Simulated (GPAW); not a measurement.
# S K ELNES/XANES of CaS (Oldhamite, Fm-3m) from DFT, part 2 of 2

What does one-electron theory with a core hole give for the S K edge of CaS (Oldhamite, Fm-3m)?

GPAW 26.7.0; X-ray absorption from dipole matrix elements to empty bands, plane-wave PAW PBE.

So far. Step 2 (Ground state of the crystal): The mesh shows a gap of 2.37 eV, so the hole is first treated in a charged cell, without the excited electron. Step 3 (Spectrum without a core hole, S atom 2): Main maxima below 24 eV (height): 4.0 eV (1.75), 7.7 eV (2.21), 16.4 eV (1.23) and 21.0 eV (0.84). A K edge sees empty p states on the absorber.

The database entry behind the starting cell differs from later determinations by our own check (0.1 to 0.3 % short, probably kX units), so it need not match the best structure at ambient conditions.

**5. Spectrum with FCH, S atom 2**

The holes are 5.7 Å apart. In GPAW the data set carries the hole's charge, so charge=0 means a charged cell and charge=-1 a neutral one. The excited electron is left out and a uniform background balances the charge. After the field has converged, empty bands are computed with the density fixed and the dipole matrix elements are summed.

Contents of xas.py:

```python
import numpy as np
from ase import Atoms
from ase.parallel import parprint, paropen
from gpaw import GPAW, PW, FermiDirac, Mixer, MixerDif, setup_paths
from gpaw.test import gen
setup_paths.insert(0, '.')
gen('S', name='fch1s', xcname='PBE', corehole=(1, 0, 1), write_xml=True)
from gpaw.mpi import world
world.barrier()

atoms = Atoms('Ca4S4',
    cell=[[0, 0, 5.686],
     [5.686, 0, 0],
     [0, 5.686, 0]],
    scaled_positions=[[0, 0, 0],
     [0, 0.5, 0.5],
     [0.5, 0.5, 0],
     [0.5, 0, 0.5],
     [0.5, 0.5, 0.5],
     [0.5, 0, 0],
     [0, 0, 0.5],
     [0, 0.5, 0]],
    pbc=True)
atoms.calc = calc = GPAW(legacy_gpaw=True, mode=PW(430, force_complex_dtype=True), xc='PBE', setups={4: 'fch1s'},
    kpts={'size': (3, 3, 3), 'gamma': True}, occupations=FermiDirac(0.02),
    charge=0, mixer=Mixer(0.1, 5, 50), maxiter=150,
    convergence={'density': 0.0001, 'eigenstates': 1e-6}, txt='scf.txt')
energy = atoms.get_potential_energy() + calc.get_reference_energy()
ef = calc.get_fermi_level()
out = dict(energy=energy, fermi=ef, forces=atoms.get_forces().tolist())
parprint(f'all-electron energy {energy:.4f} eV, Fermi level {ef:.4f} eV')
ev = np.array([[calc.get_eigenvalues(k, s) for k in range(len(calc.get_ibz_k_points()))] for s in range(calc.get_number_of_spins())])
out['homo'], out['lumo'], out['counts'] = ev[ev < ef].max(), ev[ev > ef].min(), sorted(set((ev < ef).sum((0, 2)).tolist()))
out['filled'] = (ev[:, 0] < ef).sum(1).tolist()

from ase.units import Ha
from gpaw.xas import dipole_matrix_elements
nb = int(calc.get_number_of_electrons() / 2) + 112
top, nb = nb, nb + 8 + nb // 12
nscf = calc.fixed_density(kpts={'size': (4, 4, 4), 'gamma': True}, nbands=nb,
    convergence={'bands': top, 'eigenstates': 5e-3}, maxiter=60, txt='nscf.txt')
cell = atoms.cell.array
ops = [cell.T @ U.T @ np.linalg.inv(cell.T) for U in nscf.wfs.kd.symmetry.op_scc]
filled = [32]  # bands filled in the ground state, by spin
E = np.arange(-6, 34, 0.1)
fwhm = np.interp(E, [4, 25], [0.9, 3.5])
Y, X, zero, highest = 0, 0, 1e9, 1e9
for spin in range(nscf.get_number_of_spins()):
    wfs = nscf.wfs
    mine = wfs.bd.get_slice()  # this rank's bands
    A = dipole_matrix_elements(wfs.setups[4])
    eps = np.zeros((wfs.kd.nibzkpts, nb))
    d = np.zeros((3, A.shape[1], wfs.kd.nibzkpts, nb), complex)
    for kpt in wfs.kpt_u:
        if kpt.s == spin and 4 in kpt.P_ani:
            eps[kpt.k, mine] = kpt.eps_n * Ha
            d[:, :, kpt.k, mine] = (kpt.weight * wfs.nspins / 2) ** 0.5 * np.inner(A, kpt.P_ani[4])
    world.sum(eps)
    world.sum(d)
    T = np.einsum('amkn,bmkn->abkn', d, d.conj()).real
    T = sum(np.einsum('ai,ijkn,bj->abkn', R, T, R) for R in ops) / len(ops)
    empty = np.ones_like(eps, bool) & (np.arange(nb) >= filled[spin])
    zero, highest = min(zero, eps[empty].min()), min(highest, eps[:, top - 1].min())
    lines = [(eps, T, empty)] if spin == 0 else lines + [(eps, T, empty)]
for eps, T, empty in lines:
    f = np.einsum('aakn->akn', T).reshape(3, -1)
    x = eps.ravel() - zero
    w = np.interp(x, E, fwhm) / 2.35482
    g = np.exp(-0.5 * ((E[:, None] - x) / w) ** 2) / (w * (2 * np.pi) ** 0.5)
    Y = Y + (f * empty.ravel()) @ g.T
    X = X + (f * ~empty.ravel()) @ g.T
out.update(E=E.round(2).tolist(), xas=Y.tolist(), xes=X.tolist(), zero=zero, valid=highest - zero, nk=len(eps), nb=nb)
for i in range(0, len(E), 10):
    parprint(f'{E[i]:7.2f}', *(f'{v:10.3e}' for v in Y[:, i]))
import json
with paropen('out.json', 'w') as f:
    json.dump(out, f)
```

Launch:

```sh
> OMP_NUM_THREADS=1 mpirun -n 4 gpaw python xas.py
```

Numbers of over 12 decimals in the logs are rounded to 6 here.

What it wrote:

```text
Input parameters:
  convergence: {density: 0.0001,
                eigenstates: 1e-06}
  kpts: {gamma: True,
         size: (3, 3, 3)}
  maxiter: 150
  mixer: {backend: pulay,
          beta: 0.1,
          method: separate,
          nmaxold: 5,
          weight: 50}
  mode: {ecut: 430.0,
         force_complex_dtype: True,
         name: pw}
  occupations: {fixmagmom: False,
                name: fermi-dirac,
                width: 0.02}
  setups: {4: fch1s}
  xc: PBE

Initialize ...

[... PAW data sets ...]

Reference energy: -114979.810690  # eV

Spin-paired calculation

[... convergence settings ...]
Symmetries present (total): 48
  [... symmetry matrices ...]

27 k-points: 3 x 3 x 3 Monkhorst-Pack grid
4 k-points in the irreducible part of the Brillouin zone
       k-points in crystal coordinates                weights
   0:     0.00000000    0.00000000    0.00000000          1/27
   1:     0.33333333    0.00000000    0.00000000          6/27
   2:     0.33333333    0.33333333    0.00000000         12/27
   3:     0.33333333    0.33333333    0.33333333          8/27

Wave functions: Plane wave expansion
  Cutoff energy: 430.000 eV
  Number of coefficients (min, max): 3710, 3743
  Pulay-stress correction: 0.000000 eV/Ang^3 (de/decut=0.000000)
  Using FFTW library
  Wavefunction extrapolation:
    Improved wavefunction reuse through dual PAW basis

Occupation numbers: Fermi-Dirac:
  width: 0.0200  # eV

Eigensolver
   Davidson(niter=2)

Densities:
  Coarse grid: 28*28*28 grid
  Fine grid: 56*56*56 grid
  Total Charge: 1.000000

Density mixing:
  Method: separate
  Backend: pulay
  Linear mixing parameter: 0.1
  old densities: 5
  Width of damping distribution: 1.1
  Damping of long wavelength oscillations: 50

[... Hamiltonian set-up ...]
Number of atoms: 8
Number of atomic orbitals: 36
Number of bands in calculation: 36
Number of valence electrons: 64
Bands to converge: occupied

... initialized

Initializing position-dependent things.

Density initialized from atomic densities
Creating initial wave functions:
  36 bands from LCAO basis set

         Ca     S
       S      Ca

         S      Ca
       Ca     S

Atomic positions and initial magnetic moments

Positions:
   0 Ca     0.000000    0.000000    0.000000    ( 0.0000,  0.0000,  0.0000)
   1 Ca     2.843000    2.843000    0.000000    ( 0.0000,  0.0000,  0.0000)
   2 Ca     2.843000    0.000000    2.843000    ( 0.0000,  0.0000,  0.0000)
   3 Ca     0.000000    2.843000    2.843000    ( 0.0000,  0.0000,  0.0000)
   4 S      2.843000    2.843000    2.843000    ( 0.0000,  0.0000,  0.0000)
   5 S      0.000000    0.000000    2.843000    ( 0.0000,  0.0000,  0.0000)
   6 S      0.000000    2.843000    0.000000    ( 0.0000,  0.0000,  0.0000)
   7 S      2.843000    0.000000    0.000000    ( 0.0000,  0.0000,  0.0000)

Unit cell:
           periodic     x           y           z      points  spacing
  1. axis:    yes    0.000000    0.000000    5.686000    28     0.2031
  2. axis:    yes    5.686000    0.000000    0.000000    28     0.2031
  3. axis:    yes    0.000000    5.686000    0.000000    28     0.2031

  Lengths:   5.686000   5.686000   5.686000
  Angles:   90.000000  90.000000  90.000000

Effective grid spacing dv^(1/3) = 0.2031

iter:   1   -61.192159
iter:   2   -60.614862   -0.86  -1.08
iter:   3   -59.492108   -1.13  -1.18
iter:   4   -59.437529   -1.57  -1.40
iter:   5   -59.595905   -2.21  -1.55
iter:   6   -59.527787   -2.24  -1.85
iter:   7   -59.549015   -2.73  -2.40
iter:   8   -59.513113   -2.98  -2.34
iter:   9   -59.518061   -3.82  -2.76
iter:  10   -59.514236c  -4.18  -2.51
iter:  11   -59.512538c  -3.86  -2.80
iter:  12   -59.512645c  -5.13  -3.33
iter:  13   -59.512564c  -5.30  -3.28
iter:  14   -59.512580c  -5.69  -3.58
iter:  15   -59.512616c  -5.44  -3.60
iter:  16   -59.512584c  -5.82  -3.55
iter:  17   -59.512585c  -6.71c -4.01c

Converged after 17 iterations.

Dipole moment: (-0.000000, -0.000000, -0.000000) |e|*Ang

Energy contributions relative to reference atoms: (reference = -114979.810690)

Kinetic:        +31.155040
Potential:      -41.765153
External:        +0.000000
XC:             -46.659252
Entropy (-ST):   -0.000000
Local:           -2.243219
SIC:             +0.000000
--------------------------
Free energy:    -59.512585
Extrapolated:   -59.512585

Showing only first 2 kpts
 Kpt  Band  Eigenvalues  Occupancy
  0    30      4.40823    2.00000
  0    31      4.40823    2.00000
  0    32      8.06315    0.00000
  0    33      8.92426    0.00000

  1    30      4.16320    2.00000
  1    31      4.16320    2.00000
  1    32      8.68470    0.00000
[...]
Fermi level: 5.70871

Gap: 3.655 eV
Transition (v -> c):
  (s=0, k=0, n=31, [0.00, 0.00, 0.00]) -> (s=0, k=0, n=32, [0.00, 0.00, 0.00])
No difference between direct/indirect transitions

Forces in eV/Ang:
  0 Ca    0.00000    0.00000   -0.00000
  1 Ca   -0.00000    0.00000   -0.00000
  2 Ca    0.00000    0.00000    0.00000
  3 Ca    0.00000    0.00000    0.00000
  4 S     0.00000    0.00000    0.00000
  5 S     0.00000    0.00000    0.00000
  6 S     0.00000    0.00000    0.00000
  7 S     0.00000    0.00000   -0.00000
Scalar-relativistic atomic PBE calculation for S (Sulfur, Z=16)
Core hole in 1s state (1s occupation: 1.0)
450 radial gridpoints.
|------------------------------------------------|
|------------------------------------------------|
[... the atom generator's iteration count ...]

Energy contributions:
-------------------------
Kinetic:     +308.185547
XC:           -20.950884
Potential:   -594.586668
-------------------------
Total:       -307.352006

state      eigenvalue         ekin         rmax
-----------------------------------------------
1s^1.0 :   -94.934283   126.064227        0.062
2s^2.0 :    -9.388817    20.721762        0.372
2p^6.0 :    -7.534702    20.423216        0.303
3s^2.0 :    -1.143740     3.483173        1.293
3p^4.0 :    -0.718992     2.793039        1.390
-----------------------------------------------
(units: Bohr and Hartree)

Generating PAW setup
Kinetic energy of the core from tauc = 290.824512
Cutoffs:
rc(s)=1.840
rc(p)=1.850
rc(d)=1.700
rc(vbar)=1.720
rc(comp)=1.430
rc(nct)=1.850

Kinetic energy of the core states: 290.047046
Charge: 1.0
Core electrons: 9.0
Valence electrons: 6.0
Pseudo-core charge: 0.024184
Shape function alpha=4.890
Pseudo-electron charge 6.375793
state    eigenvalue         norm
--------------------------------
3s(2) :    -1.143740     1.241181
*s    :    -0.143740
3p(4) :    -0.718992     0.967312
*p    :     0.281008
*d    :     0.000000
--------------------------------

Diagonalizing with gridspacing h=0.050

state   all-electron     PAW
-------------------------------
3s:      -1.143740    -1.144551
3p:      -0.718992    -0.719674
*d:                   -0.150764
*f:                   -0.016520
-------------------------------
all-electron energy -115039.3233 eV, Fermi level 5.7087 eV
[...]
31.00  1.587e-06  1.587e-06  1.587e-06
  32.00  1.557e-06  1.557e-06  1.557e-06
  33.00  1.475e-06  1.475e-06  1.475e-06
```

Run time: 23 s. Hardware: 4 MPI ranks of Intel Xeon Platinum 8488C (Sapphire Rapids), shared host; peak memory 0.26 GiB; 91 s of CPU time.

The S K spectrum, S atom 2, full core hole (charged cell) (energy from the lowest empty level; intensity scaled to a mean of 1 over the first 20 eV):

| E (eV) | intensity |
| --- | --- |
| -2.0 | 0.00 |
| -1.0 | 0.00 |
| 0.0 | 0.02 |
| 1.0 | 0.35 |
| 2.0 | 0.69 |
| 3.0 | 2.36 |
| 4.0 | 1.25 |
| 5.0 | 1.57 |
| 6.0 | 0.89 |
| 7.0 | 2.02 |
| 8.0 | 1.62 |
| 9.0 | 0.59 |
| 10.0 | 0.32 |
| 11.0 | 0.64 |
| 12.0 | 0.79 |
| 13.0 | 0.71 |
| 14.0 | 0.78 |
| 15.0 | 1.02 |
| 16.0 | 1.23 |
| 17.0 | 1.08 |
| 18.0 | 0.83 |
| 19.0 | 0.82 |
| 20.0 | 0.91 |
| 21.0 | 0.93 |
| 22.0 | 0.89 |
| 23.0 | 1.00 |
| 24.0 | 1.32 |
| 25.0 | 1.66 |
| 26.0 | 1.72 |
| 27.0 | 1.45 |
| 28.0 | 1.08 |

Main maxima below 24 eV (height): 3.1 eV (2.43), 4.7 eV (1.80), 7.3 eV (2.18), 11.8 eV (0.80) and 16.1 eV (1.23). 

The hole costs E(hole) − E(ground) = 2476.33 eV, and the lowest empty level of the hole cell on the spectrum's mesh lies at 6.72 eV, which puts the zero at 2483.06 eV. One term is added: -16.94 eV, since the hole is spin-paired here and a spin-polarised one costs that much less in the free atom (computed apart). The photon energy is then 2466.12 eV. The functional and the charged cell's background leave an error of a few eV in such absolute values.

**6. Reference energy of the supercell**

The cutoff changes for the next run, so it gets a reference energy of its own.

Contents of scf.py:

```python
import numpy as np
from ase import Atoms
from ase.parallel import parprint, paropen
from gpaw import GPAW, PW, FermiDirac, Mixer, MixerDif, setup_paths
from gpaw.test import gen
setup_paths.insert(0, '.')
gen('S', name='nch1s', xcname='PBE', corehole=(1, 0, 0), write_xml=True)
from gpaw.mpi import world
world.barrier()

atoms = Atoms('Ca4S4',
    cell=[[0, 0, 5.686],
     [5.686, 0, 0],
     [0, 5.686, 0]],
    scaled_positions=[[0, 0, 0],
     [0, 0.5, 0.5],
     [0.5, 0.5, 0],
     [0.5, 0, 0.5],
     [0.5, 0.5, 0.5],
     [0.5, 0, 0],
     [0, 0, 0.5],
     [0, 0.5, 0]],
    pbc=True)
atoms.calc = calc = GPAW(legacy_gpaw=True, mode=PW(120, force_complex_dtype=True), xc='PBE', setups={4: 'nch1s'},
    kpts={'size': (3, 3, 3), 'gamma': True}, occupations=FermiDirac(0.02),
    charge=0, mixer=Mixer(0.1, 5, 50), maxiter=150,
    convergence={'density': 0.0001, 'eigenstates': 1e-6}, txt='scf.txt')
energy = atoms.get_potential_energy() + calc.get_reference_energy()
ef = calc.get_fermi_level()
out = dict(energy=energy, fermi=ef, forces=atoms.get_forces().tolist())
parprint(f'all-electron energy {energy:.4f} eV, Fermi level {ef:.4f} eV')
ev = np.array([[calc.get_eigenvalues(k, s) for k in range(len(calc.get_ibz_k_points()))] for s in range(calc.get_number_of_spins())])
out['homo'], out['lumo'], out['counts'] = ev[ev < ef].max(), ev[ev > ef].min(), sorted(set((ev < ef).sum((0, 2)).tolist()))
out['filled'] = (ev[:, 0] < ef).sum(1).tolist()
import json
with paropen('out.json', 'w') as f:
    json.dump(out, f)
```

Launch:

```sh
> OMP_NUM_THREADS=1 mpirun -n 4 gpaw python scf.py
```

What it wrote:

```text
Input parameters:
  convergence: {density: 0.0001,
                eigenstates: 1e-06}
  kpts: {gamma: True,
         size: (3, 3, 3)}
  maxiter: 150
  mixer: {backend: pulay,
          beta: 0.1,
          method: separate,
          nmaxold: 5,
          weight: 50}
  mode: {ecut: 120.0,
         force_complex_dtype: True,
         name: pw}
  occupations: {fixmagmom: False,
                name: fermi-dirac,
[...]
3s(2) :    -0.634076     1.192540
*s    :     0.365924
3p(4) :    -0.257545     0.999977
*p    :     0.742455
*d    :     0.000000
--------------------------------

Diagonalizing with gridspacing h=0.050

state   all-electron     PAW
-------------------------------
3s:      -0.634076    -0.634693
3p:      -0.257545    -0.257957
*d:                    0.042231
*f:                    0.074234
-------------------------------
all-electron energy -117499.4897 eV, Fermi level 5.7867 eV
[key lines of the parts left out:]
Converged after 14 iterations.
Dipole moment: (-0.000000, -0.000000, 0.000000) |e|*Ang
Free energy:    -25.532873
Fermi level: 5.78665
```

The job ended after 3.7 s (4 MPI ranks; peak memory 0.17 GiB; 14 s of CPU time).

The run finished; it serves as a test, and its numbers are not taken as the result.

**7. Spectrum with FCH, S atom 2**

Another set-up is tried: cutoff (eV) to 120.

Edit xas.py of step 5 so:

```diff
@@ -23,3 +23,3 @@
     pbc=True)
-atoms.calc = calc = GPAW(legacy_gpaw=True, mode=PW(430, force_complex_dtype=True), xc='PBE', setups={4: 'fch1s'},
+atoms.calc = calc = GPAW(legacy_gpaw=True, mode=PW(120, force_complex_dtype=True), xc='PBE', setups={4: 'fch1s'},
     kpts={'size': (3, 3, 3), 'gamma': True}, occupations=FermiDirac(0.02),
@@ -39,3 +39,3 @@
 top, nb = nb, nb + 8 + nb // 12
-nscf = calc.fixed_density(kpts={'size': (4, 4, 4), 'gamma': True}, nbands=nb,
+nscf = calc.fixed_density(kpts={'size': (3, 3, 3), 'gamma': True}, nbands=nb,
     convergence={'bands': top, 'eigenstates': 5e-3}, maxiter=60, txt='nscf.txt')
```

Launch:

```sh
> OMP_NUM_THREADS=1 mpirun -n 4 gpaw python xas.py
```

What it wrote:

```text
Input parameters:
  convergence: {density: 0.0001,
                eigenstates: 1e-06}
  kpts: {gamma: True,
         size: (3, 3, 3)}
  maxiter: 150
  mixer: {backend: pulay,
          beta: 0.1,
          method: separate,
          nmaxold: 5,
          weight: 50}
  mode: {ecut: 120.0,
         force_complex_dtype: True,
         name: pw}
  occupations: {fixmagmom: False,
                name: fermi-dirac,
[...]
*p    :     0.281008
*d    :     0.000000
--------------------------------

Diagonalizing with gridspacing h=0.050

state   all-electron     PAW
-------------------------------
3s:      -1.143740    -1.144551
3p:      -0.718992    -0.719674
*d:                   -0.150764
*f:                   -0.016520
-------------------------------
all-electron energy -115021.8156 eV, Fermi level 5.7922 eV
[...]
32.00  1.886e-06  1.886e-06  1.886e-06
  33.00  1.726e-06  1.726e-06  1.726e-06
[key lines of the parts left out:]
Converged after 16 iterations.
Dipole moment: (-0.000000, -0.000000, -0.000000) |e|*Ang
Free energy:    -42.004869
Fermi level: 5.79216
```

The job ended after 5.7 s (4 MPI ranks; peak memory 0.18 GiB).

The run finished. A setting was moved off its sound value on purpose, so it serves as a test and not as the result.

The fault put into the input: the cutoff is far too low.

This run also has another mesh (3×3×3 against 4×4×4), so part of the 50 % r.m.s. difference comes from the mesh. The highest intensity below 16 eV goes from 3.1 eV (2.43) to 3.9 eV (3.39).

| E (eV) | first run | this run |
| --- | --- | --- |
| -2.0 | 0.00 | 0.00 |
| -0.5 | 0.00 | 0.00 |
| 1.0 | 0.35 | 0.48 |
| 2.5 | 1.36 | 0.63 |
| 4.0 | 1.25 | 3.34 |
| 5.5 | 0.94 | 0.76 |
| 7.0 | 2.02 | 1.19 |
| 8.5 | 1.00 | 2.22 |
| 10.0 | 0.32 | 0.54 |
| 11.5 | 0.79 | 0.53 |
| 13.0 | 0.71 | 0.64 |
| 14.5 | 0.88 | 0.68 |
| 16.0 | 1.23 | 0.61 |
| 17.5 | 0.94 | 0.82 |
| 19.0 | 0.82 | 0.84 |
| 20.5 | 0.93 | 0.96 |
| 22.0 | 0.89 | 0.89 |
| 23.5 | 1.14 | 0.73 |
| 25.0 | 1.66 | 1.07 |
| 26.5 | 1.62 | 1.44 |
| 28.0 | 1.08 | 1.25 |

**8. What the core hole does**

Both curves are counted from their own zero, so only the shift of weight within the empty states shows.

| E (eV) | no hole | FCH |
| --- | --- | --- |
| -2.0 | 0.00 | 0.00 |
| -1.0 | 0.00 | 0.00 |
| 0.0 | 0.02 | 0.02 |
| 1.0 | 0.22 | 0.35 |
| 2.0 | 0.58 | 0.69 |
| 3.0 | 1.00 | 2.36 |
| 4.0 | 1.75 | 1.25 |
| 5.0 | 1.15 | 1.57 |
| 6.0 | 1.35 | 0.89 |
| 7.0 | 1.99 | 2.02 |
| 8.0 | 2.15 | 1.62 |
| 9.0 | 1.21 | 0.59 |
| 10.0 | 0.59 | 0.32 |
| 11.0 | 0.68 | 0.64 |
| 12.0 | 0.74 | 0.79 |
| 13.0 | 0.70 | 0.71 |
| 14.0 | 0.73 | 0.78 |
| 15.0 | 0.90 | 1.02 |
| 16.0 | 1.19 | 1.23 |
| 17.0 | 1.14 | 1.08 |
| 18.0 | 0.84 | 0.83 |
| 19.0 | 0.71 | 0.82 |
| 20.0 | 0.77 | 0.91 |
| 21.0 | 0.84 | 0.93 |
| 22.0 | 0.79 | 0.89 |
| 23.0 | 0.76 | 1.00 |
| 24.0 | 0.93 | 1.32 |
| 25.0 | 1.31 | 1.66 |
| 26.0 | 1.68 | 1.72 |
| 27.0 | 1.76 | 1.45 |
| 28.0 | 1.51 | 1.08 |

With each curve scaled to its own mean, the area from −2 to 6 eV with the hole is 6.5 against 5.3, and the centre of weight from −1 to 20 eV moves by -0.2 eV: the hole pulls the absorber's empty states down.

**9. Outcome**

```yaml
absorber_and_edge: S K, atom 2 of the ground-state input (counted from 1)
surroundings: 6 Ca at 2.84 Å (octahedral, site symmetry m-3m)
highest_intensity_below_16_ev: 3.1 eV above the zero, height 2.43
photon_energy_of_the_zero_with_the_added_terms: 2466.1 eV (raw 2483.1 eV; uncertain by a few eV)
```

What this shows: The S K edge of atom 2, with 6 Ca at 2.84 Å (octahedral, site symmetry m-3m), has its highest intensity of the first 16 eV at 3.1 eV above the zero, near 2469 eV in photon energy (uncertain by a few eV), 2.4 times the mean level of the first 20 eV (Gaussian full width 0.9 eV up to 4 eV, rising linearly to 3.5 eV at 25 eV). With each curve scaled to its own mean, the area from −2 to 6 eV with the hole is 6.5 against 5.3, and the centre of weight from −1 to 20 eV moves by -0.2 eV: the hole pulls the absorber's empty states down. The holes are only 5.7 Å apart, so the shape is probably not converged with cell size; no larger cell was run here. The mesh is coarse (0.28 Å⁻¹ between points), so small maxima may be mesh ripples. Lifetime broadening is put in by hand, and intensities beyond about 20 eV depend on it and on the partial waves. The structure is a published determination, not relaxed.

[Banner, clock and machine lines of the logs are left out without a mark of their own.]

[Logs are printed without paths, hosts, clocks, repeated set-up lines and the standing remarks that a program may print on its own settings, such as how far it seeks lower states.]

[Hosts, paths, dates, database ids (printed as entryN), source tags and the programs' standing remarks are cut or masked in the printed files.]

[Lists of maxima count a maximum above −3 eV only where it reaches 4 % of the highest in the window and stands out from its surroundings by 2 % of it (1.5 % where it reaches 55 %); shoulders and weaker maxima are passed over, and of the rest the first, up to two pre-edge ones and the few strongest are named.]
